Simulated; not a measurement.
# Lattice dynamics of BaF2 (Frankdicksonite, Fm-3m), part 2 of 2

Wanted: vibrations and spectra of BaF2 (Frankdicksonite, Fm-3m); the cell is already relaxed. After the zone centre comes a 4×4×4 q mesh on a 8×8×8 k mesh.

DFT LDA, scalar-relativistic, plane waves, PAW.

So far. Step 2 (Zone-centre response): Before it was imposed, the acoustic sum rule was missed by 2.8e-5 eV/Å² and the charge sum rule by 1.4e-5 e. Small misses are needed for a sound result but don't prove that mesh and cutoff are converged. The lowest optical mode is real, 200 cm⁻¹.

### Step 3. Phonons on a q mesh

Stability and thermal properties need the whole zone. Linear response on a 4×4×4 q mesh gives force constants as far as a supercell of that size would, and the tensors from the zone-centre run are typed in so that the long-range dipole term is interpolated apart.

Contents of input.yaml:

```yaml
crystal:
  lattice:
    - [0.0, 3.0222339554, 3.0222339554]
    - [3.0222339554, 0.0, 3.0222339554]
    - [3.0222339554, 3.0222339554, 0.0]
  atoms:
    - { symbol: Ba, position: [0.0, 0.0, 0.0] }
    - { symbol: F, position: [0.25, 0.25, 0.25] }
    - { symbol: F, position: [0.75, 0.75, 0.75] }
kpoints:
  mp_grid: { grid: [8, 8, 8] }
hamiltonian:
  xc: lda
scf:
  occupations: { method: fixed }
output:
  eigenvalues: true
phonons:
  method: dfpt
  qmesh: [4, 4, 4]
  temperatures: { t_max: 1000, t_step: 50 }
  qpath:
    path:
      - [[0.0, 0.0, 0.0], [0.5, 0.0, 0.5], [0.625, 0.25, 0.625]]
      - [[0.375, 0.375, 0.75], [0.0, 0.0, 0.0], [0.5, 0.5, 0.5], [0.5, 0.25, 0.75], [0.5, 0.0, 0.5]]
    npoints: 10
  non_analytic_term:
    high_frequency_dielectric_tensor: [[2.4687, 0.0, 0.0], [0.0, 2.4687, 0.0], [0.0, 0.0, 2.4687]]
    born_effective_charges:
      - { species: Ba, tensor: [[2.6402, 0.0, 0.0], [0.0, 2.6402, 0.0], [0.0, 0.0, 2.6402]] }
      - { species: F, tensor: [[-1.3201, 0.0, 0.0], [0.0, -1.3201, 0.0], [0.0, 0.0, -1.3201]] }
      - { species: F, tensor: [[-1.3201, 0.0, 0.0], [0.0, -1.3201, 0.0], [0.0, 0.0, -1.3201]] }
    source: "zone-centre run at this cell"
```

Run with:

```bash
dft run input.yaml --threads 4 --pin off --max-ram 7168MiB --backend cpu --events-out ev --progress --plain --runs-dir out
```

Numbers of over 12 decimals in the logs are rounded to 6 here.

The log of the run:

```text
Warning: phonons: the dynamical matrix that this run interpolates holds no multipole term above the dipole-dipole one, and a site of this crystal is no centre of inversion, so its interpolated transverse optical and acoustic branches and sound speeds can stay off near Gamma, and the density of states and the thermodynamics with them. What a run solves at a wave vector of phonons.qpoints, Gamma apart, where the deck admits one, is free of this, and under fd what a larger phonons.supercell samples
[...]
Crystal: 3 atoms, lattice volume = 55.210 Å³
Basis set: ecut = 420 eV, 1067 PW (Γ), exchange–correlation on 60×60×60 points (8 copies of the dense FFT grid, shifted against one another)
Bands: 16, of which v1, the nominal top of the filled ones, is band 12 counted from 1 (11 counted from 0)
Symmetry: 48 space group operations
k-points: 29 of 512
[...]
SCF iter   1: F=—  HF=-7373.382391 eV  |F-HF|=—  |Δ(HF+E_count)|=         —  Δρ=1.68e-2  dr2=1.16e-1  ethr=1.77e-3  ⟨swp⟩=4.6  Hψ=2420  notcnv=0  defer=44
[...]
SCF iter   7: F=-7373.349706 eV  HF=-7373.349706 eV  |F-HF|=1.82e-12  |Δ(HF+E_count)|=  3.52e-10  Δρ=1.52e-7  dr2=3.83e-12  ethr=1.00e-12  ⟨swp⟩=8.8  Hψ=3783  notcnv=0
SCF 1 converged in 7 iterations: F = -7373.349706 eV  dr2 = 3.83e-12
[...]
NSCF: frozen V_eff on 29 k-points
[...]
DFPT response loops at q = (0, 0, 0) (fractional): preconditioner auto → none (the input reference at scf.mixing.eps_inf says where Resta's filter doesn't serve); β = 0.50; Broyden in place of MSR1
[...]
SCF converged after 7 iterations
Free energy (F): -7373.349706 eV
[...]
Internal energy: -7373.349706 eV  (E = F + TS)
E sigma→0 (E₀):  -7373.349706 eV
Fermi energy:    3.460107 eV
[...]
--- Band table (eV; the first three rows and the last of 29) ---
  k-point 0: bands = [... 8 lower, 1.6649, 3.2941, 3.2941, 3.2941, 10.2257, 12.9055, 12.9055, 15.4766]
  k-point 1: bands = [... 8 lower, 1.8704, 3.1725, 3.2773, 3.2773, 10.6045, 12.8844, 12.8844, 15.2478]
  k-point 2: bands = [... 8 lower, 2.3563, 2.9332, 3.2524, 3.2524, 11.4480, 12.8653, 12.8653, 14.6732]
  k-point 28: bands = [... 8 lower, 3.0272, 3.0685, 3.0685, 3.1212, 10.8966, 13.5750, 13.7670, 13.7670]
--- Phonons (Γ-DFPT): 2 representative perturbations + reference (Σ response iterations 7) ---
  ASR residual: 3.072e-5 → 0.000e0 eV/Å²; symmetrization residual: 2.331e-7 eV/Å²
  ASR residual per site (eV/Å²): 1.93e-5 3.07e-5 3.07e-5
  Γ frequencies (cm⁻¹): 0.00 0.00 0.00 200.39 200.39 200.39 255.40 255.40 255.40
--- Phonons (arbitrary-q DFPT): 8 irreducible q on the 4×4×4 mesh ---
  q = [0.0000, 0.0000, 0.0000] (star 1, of the zone-centre solve; hermiticity 1.06e-7, symmetrization 8.12e-14): -0.00 -0.00 -0.00 200.39 200.39 200.39 255.40 255.40 255.40
  q = [0.0000, 0.0000, 0.2500] (star 8, 2 solved perturbations on 288 of 512 k-point pairs; hermiticity 3.12e-7, symmetrization 2.05e-13): 48.05 48.05 104.21 205.79 205.79 240.39 246.53 246.53 332.73
[...]
q = [0.0000, 0.2500, 0.2500] (star 6, 4 solved perturbations in 528 linear systems a pass and spin channel, the states on 164 of 512 k-point pairs; hermiticity 1.14e-7, symmetrization 4.97e-14): 62.54 62.54 113.43 197.92 197.92 218.31 249.35 249.35 342.76
[...]
sum rule: each row above includes the acoustic sum rule's correction from the zone centre's row sums; it moved no ω² by more than (0.66 cm⁻¹)²
  mesh force constants: q→R imaginary residual 2.03e-18; ASR residual 3.072e-5 → 0.000e0 eV/Å²; symmetrization residual 8.882e-15 eV/Å²
  interpolated dispersion: 63 rows × 9 modes
  density of states and harmonic sums: on the 20×20×20 q-mesh, interpolated from the force constants of a 4×4×4 supercell (with the dipole–dipole term of supplied tensors)
  largest difference from the sums on the solved wave vectors: F 1.24e-2 eV, S 1.64e-5 and C_V 3.99e-6 eV/K
  zero-point energy: 0.106545 eV/cell   skipped modes (ω ≤ 0): 3   left out of the sums: 4.17e-5 of the cell's modes: C_V's classical limit lies that fraction below 3 k_B per atom; for a crystal, a wire or a layer, F and S can be off by more, and a phonons.interpolated_qmesh denser along its periods is the remedy for the sampling
```

Elapsed: 3.5 min, on 4 threads of Arm Neoverse N1, shared host; peak memory 1.3 GiB.

Numbers from this step:

* sum-rule residual before enforcement: 3.07e-5 eV/Å²
* lowest frequency on the path: 0 cm⁻¹
* highest frequency on the path or at a solved wavevector: 353.1 cm⁻¹
* mean frequency: 191 cm⁻¹
* Debye temperature (second moment): 382 K
* logarithmic mean frequency: 172.1 cm⁻¹
* lowest mode on the q mesh (acoustic modes at Γ apart): 48.05 cm⁻¹
* zero-point energy per atom: 35.51 meV
* heat capacity at 300 K: 23.06 J/(mol atoms K)
* vibrational entropy at 300 K: 30.71 J/(mol atoms K)
* edges of the widest gap between branches, on path and mesh: 255.4, 301.7 cm⁻¹

Frequencies (cm⁻¹) solved at each irreducible wavevector; negative means imaginary. Frequencies by wavevector, by row:

```tsv
q in reciprocal lattice units	star	mode 1	mode 2	mode 3	mode 4	mode 5	mode 6	mode 7	mode 8	mode 9
0 0 0	1	0	0	0	200.4	200.4	200.4	255.4	255.4	255.4
0 0 0.25	8	48	48	104.2	205.8	205.8	240.4	246.5	246.5	332.7
0 0 -0.5	4	67.5	67.5	157.3	214.2	214.2	229.7	234.5	234.5	301.7
0 0.25 0.25	6	62.5	62.5	113.4	197.9	197.9	218.3	249.3	249.3	342.8
0 0.25 -0.5	24	82.5	104.2	147.5	188.7	201.7	204.4	238.2	246.5	318.9
0 0.25 -0.25	12	71.4	99.2	134.7	193.3	210.8	221.6	226.7	253.2	317.1
0 -0.5 -0.5	3	96.3	96.3	164.2	164.9	195.8	195.8	240.1	240.1	329.3
0.25 -0.5 -0.25	6	102.4	133.5	133.5	169.9	191	220	220	255	315.5
```

Interpolated from a 4×4×4 q mesh, with the LO-TO term (at Γ the limit along the path; where Γ stands inside the path, tables give the limit on arrival). The phonon branches at the labelled points (cm⁻¹):

```tsv
point	branch 1	branch 2	branch 3	branch 4	branch 5	branch 6	branch 7	branch 8	branch 9
Γ	0	0	0	200	200	255	255	255	353
halfway	62	62	113	198	198	218	249	249	343
X	96	96	164	165	196	196	240	240	329
halfway	94	106	160	166	196	198	239	242	326
U	89	124	145	174	196	206	235	247	319
jump to K	89	124	145	174	196	206	235	247	319
halfway	58	73	116	197	215	228	237	254	327
Γ	0	0	0	200	200	255	255	255	353
halfway	48	48	104	206	206	240	246	246	333
L	68	68	157	214	214	230	234	234	302
halfway	82	104	149	195	199	218	228	251	311
W	102	134	134	170	191	220	220	255	316
halfway	99	108	156	167	194	203	235	247	323
X	96	96	164	165	196	196	240	240	329
```

The phonon branches as a text plot (rows in cm⁻¹):

```
    346 |********                 **********
    331 |        *******        **          **                ***
    316 |               ********              **     *********
    302 |                                       *****
    287 |
    272 |
    257 |******             ***************           *******
    243 |  **  *************    ****       ****** ****       ****
    228 |    **           *******            ************  ***
    213 |      *           *********         *****************
    199 |************************************        ****   *****
    184 |        *         **                          *****
    169 |         *********                              ********
    154 |         **   ***                     ********     ***
    140 |        *        *****               *        *****
    125 |       *        ** *  *             *          ** *
    110 |      *       **    ** *           *         **    ***
     96 |    **   *********    * *                   *  *********
     81 |       **         **     **       *       *****
     66 |   *  *             ****         *   *******
     51 |  * **                 **  *       **
     37 |   *                     **     ***
     22 | **                        **  **
      7 |**                          ****
         Γ           X  U|K            Γ         L        W     X
```

Tetrahedra on a 20×20×20 mesh, mean over bins of 5 cm-1. Interpolated from a 4×4×4 q mesh. Table of phonon density of states by wavenumber; read off at these points:

wavenumber (cm⁻¹), phonon density of states (1/cm⁻¹/cell) and a bar:
```
        2      0.000 
       12      0.001 
       22      0.002 
       32      0.004 #
       42      0.007 ##
       48      0.009 ##
       58      0.015 ####
       68      0.031 ########
       78      0.038 #########
       88      0.040 ##########
       92      0.040 ##########
       98      0.033 ########
      108      0.020 #####
      118      0.018 ####
      128      0.016 ####
      132      0.011 ###
      142      0.041 ##########
      148      0.042 ##########
      152      0.022 #####
      162      0.003 #
      172      0.016 ####
      182      0.016 ####
      192      0.054 #############
      198      0.125 ##############################
      202      0.090 ######################
      212      0.071 #################
      222      0.026 ######
      228      0.044 ###########
      238      0.055 #############
      248      0.106 ##########################
      258      0.000 
      268      0.000 
      278      0.000 
      288      0.000 
      298      0.000 
      308      0.011 ###
      312      0.035 ########
      318      0.053 #############
      322      0.032 ########
      332      0.017 ####
      342      0.008 ##
      352      0.001
```

Phonopy on the run's constants, 17x17x17 mesh, Gaussian sigma 2.7 cm-1. Interpolated from a 4×4×4 q mesh. Table of partial phonon density of states by wavenumber; read off at these points; values in 1/cm⁻¹/cell:

```tsv
wavenumber (cm⁻¹)	Ba	F
-10.0	0	0
0.0	6.7e-5	1.8e-5
10.0	3.2e-4	8.3e-5
20.0	0.00110	2.8e-4
30.0	0.00261	6.4e-4
40.0	0.00455	0.00104
50.0	0.00807	0.0017
60.0	0.0147	0.00269
70.0	0.0301	0.00455
80.0	0.0346	0.00436
90.0	0.0359	0.00362
100.0	0.0246	0.00237
110.0	0.0164	0.00168
112.8	0.0192	0.00195
120.0	0.0157	0.00145
130.0	0.0133	0.00119
140.0	0.0314	0.00196
144.1	0.0387	0.00232
150.0	0.0294	0.00174
160.0	0.00559	6.3e-4
170.0	3.8e-4	0.0126
180.0	5.5e-4	0.0159
190.0	0.00181	0.0325
197.1	0.00956	0.101
200.0	0.0105	0.0953
210.0	0.00579	0.0650
220.0	0.00217	0.0421
230.0	0.00120	0.0480
240.0	9.7e-4	0.0570
250.0	0.00106	0.108
260.0	2.6e-5	0.00271
270.0	0	0
280.0	0	0
290.0	0	0
300.0	7.5e-6	0.00117
310.0	5.3e-4	0.0213
320.0	0.00156	0.0381
330.0	0.00178	0.0196
340.0	0.00146	0.00805
350.0	5.8e-4	0.00235
360.0	3.3e-6	1.0e-5
```

Harmonic thermodynamic functions per atom, from the density of states. Interpolated from a 4×4×4 q mesh. Thermodynamic functions, by row:

```tsv
T (K)	F_vib (meV/atom)	S (J/mol-atom/K)	C_V (J/mol-atom/K)
0	35.51	0	0
50	35.09	2.716	5.568
100	32.03	9.33	13.98
200	15.61	21.73	21.03
300	-11.81	30.71	23.06
400	-47.29	37.47	23.85
500	-89	42.84	24.23
600	-135.8	47.28	24.45
700	-186.8	51.05	24.58
800	-241.4	54.34	24.66
900	-299.3	57.25	24.72
1000	-360	59.86	24.76
```

Harmonic mean-square displacement, third of the trace. Interpolated from a 4×4×4 q mesh. Mean square displacements, by row:

```tsv
T (K)	Ba1 U_eq (Å²)	F2 U_eq (Å²)	F3 U_eq (Å²)
0	0.0013	0.00426	0.00426
100	0.00275	0.00553	0.00553
300	0.00752	0.01182	0.01182
600	0.01489	0.0226	0.0226
```

Symmetry leaves 8 wavevectors to solve. The lowest mode among them, the acoustic zeros apart, lies at q = (0, 0, 0.25) and is real, 48.0 cm⁻¹.

### Step 4. Another isotope

An isotope changes the mass and not the force constants, so no new electronic calculation is needed; the shifts show which modes move this element.

The same force constants with the mass of Ba changed from 137.327 to 133.905 u (phonopy, no LO-TO term). Both lists are sorted by frequency; levels can cross, so a row need not hold one and the same mode. Modes under 3 cm⁻¹ are left out. Isotope shifts, by row:

```tsv
q	rank	natural mass (cm⁻¹)	changed mass (cm⁻¹)
0 0 0	4	200.4	200.9
0 0 0	5	200.4	200.9
0 0 0	6	200.4	200.9
0 0 0	7	255.4	255.4
0 0 0	8	255.4	255.4
0 0 0	9	255.4	255.4
0 0 0.25	1	48.05	48.56
0 0 0.25	2	48.05	48.56
0 0 0.25	3	104.2	105.3
0 0 0.25	4	205.8	206.2
0 0 0.25	5	205.8	206.2
0 0 0.25	6	240.4	240.4
0 0 0.25	7	246.5	246.5
0 0 0.25	8	246.5	246.5
0 0 0.25	9	332.7	333.4
0 0 -0.5	1	67.46	68.21
0 0 -0.5	2	67.46	68.21
0 0 -0.5	3	157.3	159.2
0 0 -0.5	4	214.2	214.6
0 0 -0.5	5	214.2	214.6
0 0 -0.5	6	229.7	229.9
0 0 -0.5	7	234.5	234.5
0 0 -0.5	8	234.5	234.5
0 0 -0.5	9	301.7	301.7
0 0.25 0.25	1	62.54	63.2
0 0.25 0.25	2	62.54	63.2
0 0.25 0.25	3	113.4	114.7
0 0.25 0.25	4	197.9	198.3
0 0.25 0.25	5	197.9	198.3
0 0.25 0.25	6	218.3	218.3
0 0.25 0.25	7	249.3	249.4
0 0.25 0.25	8	249.3	249.4
0 0.25 0.25	9	342.8	343.4
```

A mode of this element alone would shift by +1.27 %. The highest zone-centre frequency without the field goes from 255.4 to 255.4 cm⁻¹ (+0.0 %). The product of the frequency ratios over all optical modes at Γ is 1.008; the product rule, (m/m′)^(3k/2) (M′/M)^(3/2) with k = 1 such atoms and M the mass of the cell, gives 1.008.

### Step 5. What came out

```json
{
  "space group (within 0.01 Å)": "Fm-3m",
  "volume per atom": "18.4 Å³",
  "gap on the k-mesh": "6.77 eV",
  "highest optical mode at the zone centre (no LO-TO term)": "255 cm⁻¹",
  "top of the zone-centre spectrum with the field": "353 cm⁻¹",
  "lowest optical zone-centre mode": "200 cm⁻¹",
  "mean high-frequency dielectric constant": "2.47",
  "mean static dielectric constant": "7.67",
  "largest Born charge (third of the trace)": "2.64 e",
  "lowest mode on the q mesh (acoustic modes at Γ apart)": "48.0 cm⁻¹",
  "highest frequency on the path or at a solved wavevector": "353 cm⁻¹",
  "zero-point energy per atom": "35.5 meV",
  "heat capacity at 300 K": "23.1 J/(mol atoms K)",
  "vibrational entropy at 300 K": "30.7 J/(mol atoms K)",
  "Debye temperature (second moment)": "382 K",
  "imaginary modes on the 4×4×4 q mesh": "none"
}
```

What this shows: The structure is a minimum as far as tested: no mode is imaginary at the 8 irreducible wavevectors of the 4×4×4 mesh, and the softest away from the acoustic zeros lies at 48 cm⁻¹. Without the field, the optical modes at Γ span 200 to 255 cm⁻¹. The highest mode in this list at Γ, 255.4 cm⁻¹, is mostly motion of F (100 % of the kinetic energy). With the macroscopic field of the longitudinal modes the top of the zone-centre spectrum lies at 353 cm⁻¹, against 255 cm⁻¹ without it. Lattice motion raises the mean dielectric constant from 2.469 to 7.667. The strongest infrared line is at 200 cm⁻¹. Averaged over orientations, the strongest Raman line at 532 nm and 300 K is at 255 cm⁻¹. On the path and the mesh, the widest gap between branches runs from 255 to 302 cm⁻¹. The program warns that the interpolation holds no quadrupole term, so branches close to Γ can be off in this crystal. Spin-orbit coupling is left out, which can matter for the heavy elements here. These are harmonic frequencies at zero temperature: anharmonic shifts, linewidths and thermal expansion are left out.

[Logs are printed without paths, hosts, clocks, repeated set-up lines and the standing remarks that a program may print on its own settings, such as how far it seeks lower states.]

[Hosts, paths, dates, database ids (printed as entryN), source tags and the programs' standing remarks are cut or masked in the printed files.]
